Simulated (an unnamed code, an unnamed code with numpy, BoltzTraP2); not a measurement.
# Carriers in AgI, part 2 of 3

Wanted: the gap, valleys, effective masses and constant-relaxation-time transport of AgI.

unnamed code; DFT LDA, scalar-relativistic, plane waves, PAW.

So far, gap on the ground-state mesh (eV): step 2 (a first look on a coarse mesh) 0.517; step 3 (relaxing cell and atoms, k-mesh 10×10×10, smearing width 0.02 eV) 0.158; step 5 (relaxing cell and atoms, k-mesh 10×10×10, smearing width 0.01 eV) 0.156. The relaxed cell has a = 5.899 Å (conventional setting).

## 6. Bands over the whole zone

A mesh of 20×20×20 points at fixed density shows where the extrema lie and feeds the interpolation.

input.yaml reads:

```yaml
crystal:
  lattice:
    - [0.0, 2.9495266963, 2.9495266963]
    - [2.9495266963, 0.0, 2.9495266963]
    - [2.9495266963, 2.9495266963, 0.0]
  atoms:
    - { symbol: Ag, position: [0.0, 0.0, 0.0] }
    - { symbol: I, position: [0.5, 0.5, 0.5] }
kpoints:
  mp_grid: { grid: [10, 10, 10] }
  band_path:
    path:
      - [[0.0, 0.0, 0.0], [0.5, 0.0, 0.5], [0.625, 0.25, 0.625]]
      - [[0.375, 0.375, 0.75], [0.0, 0.0, 0.0], [0.5, 0.5, 0.5], [0.5, 0.25, 0.75], [0.5, 0.0, 0.5]]
    npoints: 8
hamiltonian:
  xc: lda
scf:
  occupations: { method: gaussian, width: 0.01 }
  n_extra_bands: 8
output:
  eigenvalues: true
  boltztrap: { nscf_kmesh: [20, 20, 20] }
checkpoint:
  read: start.run
  write: ck
  compress: false
  write_wavefunctions: false
  write_every: 100000
```

Launch:

```bash
$ dft run input.yaml --threads 2 --pin off --max-ram 5120MiB --backend cpu --events-out ev --progress --plain --runs-dir out
```

Numbers of over 12 decimals in the logs are rounded to 6 here.

The log of the run:

```text
[...]
Crystal: 2 atoms, lattice volume = 51.320 Å³
Basis set: ecut = 420 eV, 965 PW (Γ)
Bands: 26, of which v1, the nominal top of the filled ones, is band 18 counted from 1 (17 counted from 0)
Symmetry: 48 space group operations
[...]
k-points: 47 of 1000
[...]
SCF iter   2: F=-14814.236352 eV  HF=-14814.236352 eV  |F-HF|=1.04e-10  |Δ(HF+E_count)|=   5.41e-8  Δρ=6.14e-7  dr2=1.15e-10  ethr=1.00e-12  ⟨swp⟩=5.7  Hψ=4951  notcnv=0
SCF 1 converged in 2 iterations: F = -14814.236352 eV  dr2 = 1.15e-10
[...]
NSCF: frozen V_eff on 50 k-points
[...]
SCF converged after 2 iterations
Free energy (F): -14814.236352 eV
[...]
Internal energy: -14814.236352 eV  (E = F + TS)
E sigma→0 (E₀):  -14814.236352 eV
Fermi energy:    11.027508 eV
[...]
--- Band table (eV; the first three rows and the last of 47) ---
  k-point 0: bands = [... 14 lower, 7.2011, 9.2895, 9.2895, 9.2895, 11.8363, 19.0636, 19.0636, 19.0636, ... 4 higher]
  k-point 1: bands = [... 14 lower, 7.2226, 8.7099, 9.4885, 9.4885, 12.5291, 18.0575, 18.8486, 18.8486, ... 4 higher]
  k-point 2: bands = [... 14 lower, 7.2913, 8.0371, 9.9350, 9.9350, 13.6149, 17.1346, 17.8887, 17.8887, ... 4 higher]
  k-point 46: bands = [... 14 lower, 7.7348, 7.8206, 7.9592, 8.4949, 13.5906, 17.2501, 17.2632, 18.4930, ... 4 higher]
```

It took 6 s on 2 threads of Intel Xeon Platinum 8259CL at 2.50GHz (Skylake/Cascade Lake), shared host; peak memory 0.47 GiB; 12 s of CPU time.

Electronic bands along the path, in eV, zero at the Fermi level of the run; v1 is the highest filled band, c1 the lowest empty one:

| point | v4 | v3 | v2 | v1 | c1 | c2 | c3 |
| --- | --- | --- | --- | --- | --- | --- | --- |
| Γ | -3.83 | -1.74 | -1.74 | -1.74 | 0.81 | 8.04 | 8.04 |
| halfway | -3.80 | -2.22 | -2.13 | -2.13 | 2.62 | 5.89 | 5.94 |
| X | -3.44 | -3.16 | -3.07 | -3.07 | 0.08 | 5.19 | 9.59 |
| halfway | -3.45 | -3.37 | -2.94 | -2.54 | 0.64 | 5.38 | 9.05 |
| U | -3.48 | -3.16 | -2.93 | -1.70 | 1.70 | 5.81 | 7.91 |
| jump to K | -3.48 | -3.16 | -2.93 | -1.70 | 1.70 | 5.81 | 7.91 |
| halfway | -3.61 | -2.88 | -2.14 | -0.24 | 3.97 | 4.88 | 5.82 |
| Γ | -3.83 | -1.74 | -1.74 | -1.74 | 0.81 | 8.04 | 8.04 |
| halfway | -3.69 | -3.12 | -0.84 | -0.84 | 2.95 | 5.89 | 6.34 |
| L | -3.55 | -3.16 | -0.08 | -0.08 | 2.81 | 4.89 | 4.89 |
| halfway | -3.53 | -3.20 | -1.74 | -1.06 | 3.41 | 4.28 | 6.51 |
| W | -3.29 | -3.13 | -3.13 | -2.52 | 3.04 | 5.68 | 6.80 |
| halfway | -3.33 | -3.29 | -3.04 | -2.62 | 1.26 | 5.59 | 7.96 |
| X | -3.44 | -3.16 | -3.07 | -3.07 | 0.08 | 5.19 | 9.59 |

On this path the gap is indirect, 0.16 eV, with the valence top at L and the conduction bottom at X. The least direct gap is 2.55 eV.

## 7. Effective masses

The curvature is taken from levels at small steps around each extremum, in 13 directions and at two step lengths.

input.yaml, the sections that differ from step 6:

```yaml
kpoints:
  mp_grid: { grid: [10, 10, 10] }
output:
  eigenvalues: true
  eigenstates:
    kpoints:
      - [0.0, -0.5, -0.5]
      - [0.0, -0.496244546, -0.496244546]
      - [0.003755454, -0.5, -0.496244546]
      - [0.003755454, -0.496244546, -0.5]
      - [0.002655507, -0.497344493, -0.494688986]
      - [-0.002655507, -0.497344493, -0.5]
      - [0.002655507, -0.494688986, -0.497344493]
      - [-0.002655507, -0.5, -0.497344493]
      [... 151 more points cut here ...]
# crystal, hamiltonian, scf, checkpoint: as in step 6
```

The log of the run:

```text
[...]
Crystal: 2 atoms, lattice volume = 51.320 Å³
Basis set: ecut = 420 eV, 965 PW (Γ)
Bands: 26, of which v1, the nominal top of the filled ones, is band 18 counted from 1 (17 counted from 0)
Symmetry: 48 space group operations
[...]
k-points: 47 of 1000
[...]
SCF iter   2: F=-14814.236352 eV  HF=-14814.236352 eV  |F-HF|=1.04e-10  |Δ(HF+E_count)|=   5.41e-8  Δρ=6.14e-7  dr2=1.15e-10  ethr=1.00e-12  ⟨swp⟩=5.7  Hψ=4951  notcnv=0
SCF 1 converged in 2 iterations: F = -14814.236352 eV  dr2 = 1.15e-10
[...]
SCF converged after 2 iterations
Free energy (F): -14814.236352 eV
[...]
Internal energy: -14814.236352 eV  (E = F + TS)
E sigma→0 (E₀):  -14814.236352 eV
Fermi energy:    11.027508 eV
[...]
--- Band table (eV; the first three rows and the last of 47) ---
  k-point 0: bands = [... 14 lower, 7.2011, 9.2895, 9.2895, 9.2895, 11.8363, 19.0636, 19.0636, 19.0636, ... 4 higher]
  k-point 1: bands = [... 14 lower, 7.2226, 8.7099, 9.4885, 9.4885, 12.5291, 18.0575, 18.8486, 18.8486, ... 4 higher]
  k-point 2: bands = [... 14 lower, 7.2913, 8.0371, 9.9350, 9.9350, 13.6149, 17.1346, 17.8887, 17.8887, ... 4 higher]
  k-point 46: bands = [... 14 lower, 7.7348, 7.8206, 7.9592, 8.4949, 13.5906, 17.2501, 17.2632, 18.4930, ... 4 higher]
```

Elapsed: 3.9 s, on 2 threads; peak memory 0.43 GiB.

Numbers from this step:

```yaml
gap: 0.1561 eV
least_direct_gap_at_the_extrema: 2.547 eV
```

Principal masses from central differences at 0.008 and 0.03 1/Å; none where several bands meet, where no mass tensor could be fitted or where the gap at the point is too small for a parabola. Band extrema:

| band | point | k1 | k2 | k3 | valleys in the zone | degeneracy | E - E_VBM (eV) | direct gap there (eV) | m1 (m_e) | m2 (m_e) | m3 (m_e) | DOS mass of one valley (m_e) | conductivity mass (m_e) | non-parabolicity (1/eV) |
| --- | --- | --- | --- | --- | --- | --- | --- | --- | --- | --- | --- | --- | --- | --- |
| conduction | X | 0 | -0.5 | -0.5 | 3 | 1 | 0.1561 | 3.148 | 0.2 | 0.2 | 0.45 | 0.262 | 0.246 | - |
| conduction | Γ | 0 | 0 | 0 | 1 | 1 | 0.8871 | 2.547 | 0.144 | 0.144 | 0.144 | 0.144 | 0.144 | - |
| valence | L | 0 | 0 | -0.5 | 4 | 2 | 0 | 2.887 | - | - | - | - | - | - |

Cartesian directions of the cell. Directional masses, by row:

| band | point | branch from the edge | offset from the edge (eV) | m along 100 (m_e) | m along 010 (m_e) | m along 001 (m_e) | m along 110 (m_e) | m along 101 (m_e) | m along 011 (m_e) | m along 111 (m_e) |
| --- | --- | --- | --- | --- | --- | --- | --- | --- | --- | --- |
| conduction | X | 1 | 0 | 0.45 | 0.2 | 0.2 | 0.277 | 0.277 | 0.2 | 0.246 |
| conduction | Γ | 1 | 0 | 0.144 | 0.144 | 0.144 | 0.144 | 0.144 | 0.144 | 0.144 |
| valence | L | 1 | 0 | 2.38 | 2.38 | 2.38 | 0.664 | 0.518 | 0.518 | 0.372 |
| valence | L | 2 | 0 | 0.178 | 0.178 | 0.178 | 0.37 | 0.169 | 0.169 | 0.219 |

Band alignment, in eV, zero at the valence-band maximum:

|  | energy (eV) |
| --- | --- |
| conduction X | 0.16 |
| conduction Γ | 0.89 |
| valence L | 0.00 |
| valence L | 0.00 |

The refined gap is 0.156 eV, within a few meV of the value on the ground-state mesh. Spin–orbit coupling is left out, and with these heavy atoms it can move the edges and change the masses.

## 8. Boltzmann transport at constant relaxation time

Boltzmann transport with one relaxation time: doping only moves the chemical potential, and τ drops out of the Seebeck and Hall coefficients.

This step: DFT LDA, scalar-relativistic, plane waves, PAW (unnamed code with numpy post-processing).

This step gave:

```
hole density-of-states mass at 300 K     : 3.64 m_e, all valleys
electron density-of-states mass at 300 K : 0.551 m_e, all valleys; rough where light
gap used                                 : 0.1561 eV
```

Rigid bands, constant relaxation time; rows that the mesh does not resolve are left out; x, y and z agree. Transport, by row, the first 40 of 48 rows:

| T (K) | doping (cm^-3, + holes) | mu - E_VBM (eV) | S x (uV/K) | sigma/tau x (1/(Ω m s)) | kappa_e/tau x (W/(m K s)) | S² sigma/tau x (W/(m K² s)) | R_H, B along z (cm³/C) | Lorenz number (1e-8 V²/K²) | conductivity mass (m_e) | minority/majority carriers | mean S with tau ~ 1/DOS (uV/K) |
| --- | --- | --- | --- | --- | --- | --- | --- | --- | --- | --- | --- |
| 300 | -1.00e21 | 0.7727 | -17.3 | 9.53e19 | 6.95e14 | 2.87e10 | -0.00598 | 2.43 | 0.296 | 1.80e-14 | -9.8 |
| 300 | -3.00e20 | 0.443 | -36.6 | 3.16e19 | 2.25e14 | 4.24e10 | -0.0199 | 2.37 | 0.268 | 2.10e-8 | -22.2 |
| 300 | -1.00e20 | 0.293 | -74.3 | 1.09e19 | 7.35e13 | 6.03e10 | -0.0596 | 2.24 | 0.258 | 2.10e-5 | -50 |
| 300 | -3.00e19 | 0.2095 | -141.4 | 3.35e18 | 2.18e13 | 6.70e10 | -0.197 | 2.17 | 0.253 | 0.0018 | -107.8 |
| 300 | -1.00e19 | 0.1652 | -203.5 | 1.17e18 | 1.32e13 | 4.86e10 | -0.55 | 3.75 | 0.247 | 0.028 | -179.8 |
| 300 | -3.00e18 | 0.1349 | -165.5 | 5.12e17 | 2.03e13 | 1.40e10 | -1.02 | 13.2 | - | 0.24 | -248.7 |
| 300 | -1.00e18 | 0.1223 | -57 | 3.99e17 | 2.54e13 | 1.30e9 | -0.919 | 21.2 | - | 0.61 | -274.5 |
| 300 | -1.00e17 | 0.1162 | 21.6 | 3.74e17 | 2.72e13 | 1.74e8 | -0.702 | 24.2 | - | 0.95 | -283 |
| 300 | 1.00e17 | 0.1149 | 40.7 | 3.71e17 | 2.74e13 | 6.14e8 | -0.64 | 24.6 | - | 0.95 | -284.4 |
| 300 | 1.00e18 | 0.1089 | 128.3 | 3.68e17 | 2.79e13 | 6.06e9 | -0.335 | 25.2 | - | 0.61 | -286.9 |
| 300 | 3.00e18 | 0.0973 | 286.3 | 4.15e17 | 2.55e13 | 3.40e10 | 0.21 | 20.5 | - | 0.25 | -267.8 |
| 300 | 1.00e19 | 0.0725 | 418.1 | 8.23e17 | 1.63e13 | 1.44e11 | 0.384 | 6.6 | - | 0.038 | -48.5 |
| 300 | 3.00e19 | 0.0441 | 373.1 | 2.27e18 | 1.66e13 | 3.15e11 | 0.16 | 2.44 | 0.375 | 0.0044 | 221.8 |
| 300 | 1.00e20 | 0.0102 | 278.8 | 7.41e18 | 4.24e13 | 5.76e11 | 0.0491 | 1.9 | 0.38 | 3.60e-4 | 219.1 |
| 300 | 3.00e20 | -0.0262 | 193.2 | 2.18e19 | 1.25e14 | 8.13e11 | 0.0161 | 1.91 | 0.388 | 3.00e-5 | 147.6 |
| 300 | 1.00e21 | -0.0826 | 111.3 | 6.92e19 | 4.09e14 | 8.56e11 | 0.00458 | 1.97 | 0.407 | 1.00e-6 | 88.4 |
| 600 | -1.00e21 | 0.7688 | -34.8 | 9.50e19 | 1.37e15 | 1.15e11 | -0.00599 | 2.4 | 0.296 | 1.90e-7 | -18.2 |
| 600 | -3.00e20 | 0.4359 | -71.4 | 3.13e19 | 4.25e14 | 1.60e11 | -0.0199 | 2.26 | 0.27 | 4.00e-4 | -45.4 |
| 600 | -1.00e20 | 0.2803 | -118.6 | 1.12e19 | 2.03e14 | 1.58e11 | -0.0561 | 3.01 | 0.257 | 0.024 | -94.9 |
| 600 | -3.00e19 | 0.1993 | -83.6 | 5.36e18 | 2.85e14 | 3.74e10 | -0.0942 | 8.86 | - | 0.28 | -147.3 |
| 600 | -1.00e19 | 0.1734 | -10.3 | 4.52e18 | 3.43e14 | 4.83e8 | -0.0813 | 12.7 | - | 0.66 | -165.5 |
| 600 | -3.00e18 | 0.1647 | 24.7 | 4.37e18 | 3.59e14 | 2.67e9 | -0.0697 | 13.7 | - | 0.88 | -170.7 |
| 600 | -1.00e18 | 0.1622 | 35.2 | 4.35e18 | 3.63e14 | 5.40e9 | -0.0658 | 13.9 | - | 0.96 | -172 |
| 600 | -1.00e17 | 0.1612 | 40 | 4.34e18 | 3.64e14 | 6.95e9 | -0.064 | 14 | - | 1 | -172.6 |
| 600 | 1.00e17 | 0.1609 | 41.1 | 4.34e18 | 3.65e14 | 7.32e9 | -0.0636 | 14 | - | 1 | -172.7 |
| 600 | 1.00e18 | 0.1598 | 45.9 | 4.33e18 | 3.66e14 | 9.13e9 | -0.0617 | 14.1 | - | 0.96 | -173.2 |
| 600 | 3.00e18 | 0.1574 | 56.7 | 4.32e18 | 3.69e14 | 1.39e10 | -0.0575 | 14.2 | - | 0.88 | -174.3 |
| 600 | 1.00e19 | 0.1494 | 94.2 | 4.32e18 | 3.75e14 | 3.83e10 | -0.042 | 14.5 | - | 0.67 | -177.1 |
| 600 | 3.00e19 | 0.129 | 186.7 | 4.68e18 | 3.64e14 | 1.63e11 | -0.00291 | 12.9 | - | 0.33 | -176 |
| 600 | 1.00e20 | 0.0821 | 292.4 | 8.04e18 | 2.70e14 | 6.88e11 | 0.0288 | 5.59 | - | 0.061 | -88.2 |
| 600 | 3.00e20 | 0.0225 | 258.7 | 2.09e19 | 2.72e14 | 1.40e12 | 0.0145 | 2.17 | 0.408 | 0.0071 | 114.7 |
| 600 | 1.00e21 | -0.0596 | 168.9 | 6.66e19 | 6.86e14 | 1.90e12 | 0.00445 | 1.72 | 0.423 | 4.50e-4 | 140.5 |
| 900 | -1.00e21 | 0.7621 | -52.2 | 9.47e19 | 2.00e15 | 2.58e11 | -0.00599 | 2.35 | 0.298 | 5.50e-5 | -27.4 |
| 900 | -3.00e20 | 0.4257 | -95.4 | 3.16e19 | 7.52e14 | 2.88e11 | -0.0193 | 2.65 | 0.271 | 0.014 | -67.5 |
| 900 | -1.00e20 | 0.2815 | -80.1 | 1.52e19 | 8.94e14 | 9.75e10 | -0.0346 | 6.54 | - | 0.21 | -112.5 |
| 900 | -3.00e19 | 0.2283 | -7.6 | 1.23e19 | 1.13e15 | 7.10e8 | -0.0304 | 10.2 | - | 0.64 | -132.5 |
| 900 | -1.00e19 | 0.2142 | 22.5 | 1.20e19 | 1.18e15 | 6.08e9 | -0.0263 | 11 | - | 0.86 | -137 |
| 900 | -3.00e18 | 0.2094 | 33.6 | 1.19e19 | 1.20e15 | 1.34e10 | -0.0246 | 11.2 | - | 0.96 | -138.3 |
| 900 | -1.00e18 | 0.208 | 36.8 | 1.19e19 | 1.20e15 | 1.61e10 | -0.0241 | 11.2 | - | 0.99 | -138.7 |
| 900 | -1.00e17 | 0.2074 | 38.2 | 1.19e19 | 1.20e15 | 1.73e10 | -0.0239 | 11.2 | - | 1 | -138.8 |

Mean of the diagonal. The Seebeck coefficient by p-type doping:

| p-type doping (cm^-3) | 300 K (μV/K) | 600 K (μV/K) | 900 K (μV/K) |
| --- | --- | --- | --- |
| 1.0e17 | 40.7 | 41.1 | 38.5 |
| 1.0e18 | 128 | 45.9 | 40 |
| 3.0e18 | 286 | 56.7 | 43.2 |
| 1.0e19 | 418 | 94.2 | 54.4 |
| 3.0e19 | 373 | 187 | 85.9 |
| 1.0e20 | 279 | 292 | 175 |
| 3.0e20 | 193 | 259 | 247 |
| 1.0e21 | 111 | 169 | 199 |

The density of states has structure finer than the step of the table below, so its rows give means over 0.1 eV, whole bins alone (the curve runs from -1.5 to 1.64 eV). Peaks (eV: height): -1.46: 1.65, -1.04: 1.49, -0.98: 1.40, -0.90: 1.39, -0.84: 1.45, -0.70: 1.39, -0.58: 1.38.

Density of states against energy, zero at the valence-band maximum; means over each step:

energy (eV), density of states (states/eV/cell) and a bar:
```
     -1.4       1.47 ##############################
     -1.3       1.43 #############################
     -1.2       1.38 ############################
     -1.1       1.34 ############################
     -1.0       1.30 ###########################
     -0.9       1.28 ##########################
     -0.8       1.25 ##########################
     -0.7       1.21 #########################
     -0.6       1.20 #########################
     -0.5       1.18 ########################
     -0.4       1.15 ########################
     -0.3       1.14 #######################
     -0.2       1.13 #######################
     -0.1       0.99 ####################
      0.0       0.19 ####
      0.1       0.00 
      0.2       0.03 #
      0.3       0.06 #
      0.4       0.07 ##
      0.5       0.09 ##
      0.6       0.11 ##
      0.7       0.12 ##
      0.8       0.14 ###
      0.9       0.16 ###
      1.0       0.18 ####
      1.1       0.19 ####
      1.2       0.22 ####
      1.3       0.23 #####
      1.4       0.26 #####
      1.5       0.28 ######
```

The hot, lightly doped rows show conduction by both carriers. Its onset is set by the gap, which a semilocal level does not get right.

Settings: bands on 20×20×20 points, 1607 star functions (5 a point), sums on 120×120×120; no shift of the gap.

The thermal density-of-states mass of electrons, 0.55 mₑ, agrees with 0.54 mₑ from the curvature and the valley count.

## 9. BoltzTraP2

A public code on the same bands checks the own sums.

This step: DFT LDA, scalar-relativistic, plane waves, PAW; rigid bands, constant relaxation time (BoltzTraP2 26.3.1).

Launch:

```bash
$ btp2 -vv -n 2 interpolate -m 5 -e -0.1 -E 0.1 boltztrap.boltztrap
$ btp2 -vv -n 2 integrate interpolation.bt2 300:801:250
```

The log of the run:

```text
[... loader messages cut ...]
INFO    │ successfully loaded a VASP calculation
INFO    │ Fermi energy: 0.405253
INFO    │ Number of independent second-order linear response tensors: 1
INFO    │ Nvalence (before BANDANA) = 36.0
INFO    │ BANDANA output
INFO    │ 15 0.280665 0.341382 True
INFO    │ 16 0.290322 0.402373 True
INFO    │ 17 0.292431 0.402373 True
INFO    │ 18 0.408111 0.556723 True
INFO    │ Nvalence (after BANDANA chops off low and high lying bands) = 6.0
INFO    │ there are 256 irreducible k points in the input
INFO    │ 1280 irreducible k points have been requested
INFO    │ 48 unique rotations
INFO    │ 61440 total k points in the sphere
INFO    │ 1522 irreducible k points have been generated
INFO    │ the interpolation took 0.869 s
INFO    │ about to save the results to <dir>
INFO    │ saving the results took 0.117 s
INFO    │ successfully loaded a BT2 calculation
INFO    │ Fermi energy: 0.405253
INFO    │ sucessfully loaded interpolation.bt2
INFO    │ rebuilding the bands took 1.16 s
INFO    │ computing the DOS took 0.507 s
INFO    │ smoothing the DOS took 0.000804 s
INFO    │ Temperatures: [300. 550. 800.]
INFO    │ Fermi level from DFT: 0.405253
INFO    │ Refined Fermi level: 0.405418
INFO    │ Intrinsic chemical potential for each T: [0.40661385 0.40799779 0.40942842]
INFO    │ Chemical potentials: [0.30434306 0.30481759 0.30529212 0.30576665 0.30624118 0.30671572
INFO    │  ...
INFO    │ computing the FD moments took 0.224 s
INFO    │ trace output file: interpolation.trace
INFO    │ conductivity/seebeck output file: interpolation.condtens
INFO    │ Hall coefficient output file: interpolation.halltens
INFO    │ JSON output file: interpolation.btj
```

Run time: 7.3 s. Hardware: 2 threads; peak memory 0.47 GiB.

(Continued in part 3 of 3.)

[Launcher and loader lines and one remark on files are left out of these logs.]

[Logs are printed without paths, hosts, clocks, repeated set-up lines and the standing remarks that a program may print on its own settings, such as how far it seeks lower states.]

[Hosts, paths, dates, database ids (printed as entryN), source tags and the programs' standing remarks are cut or masked in the printed files.]
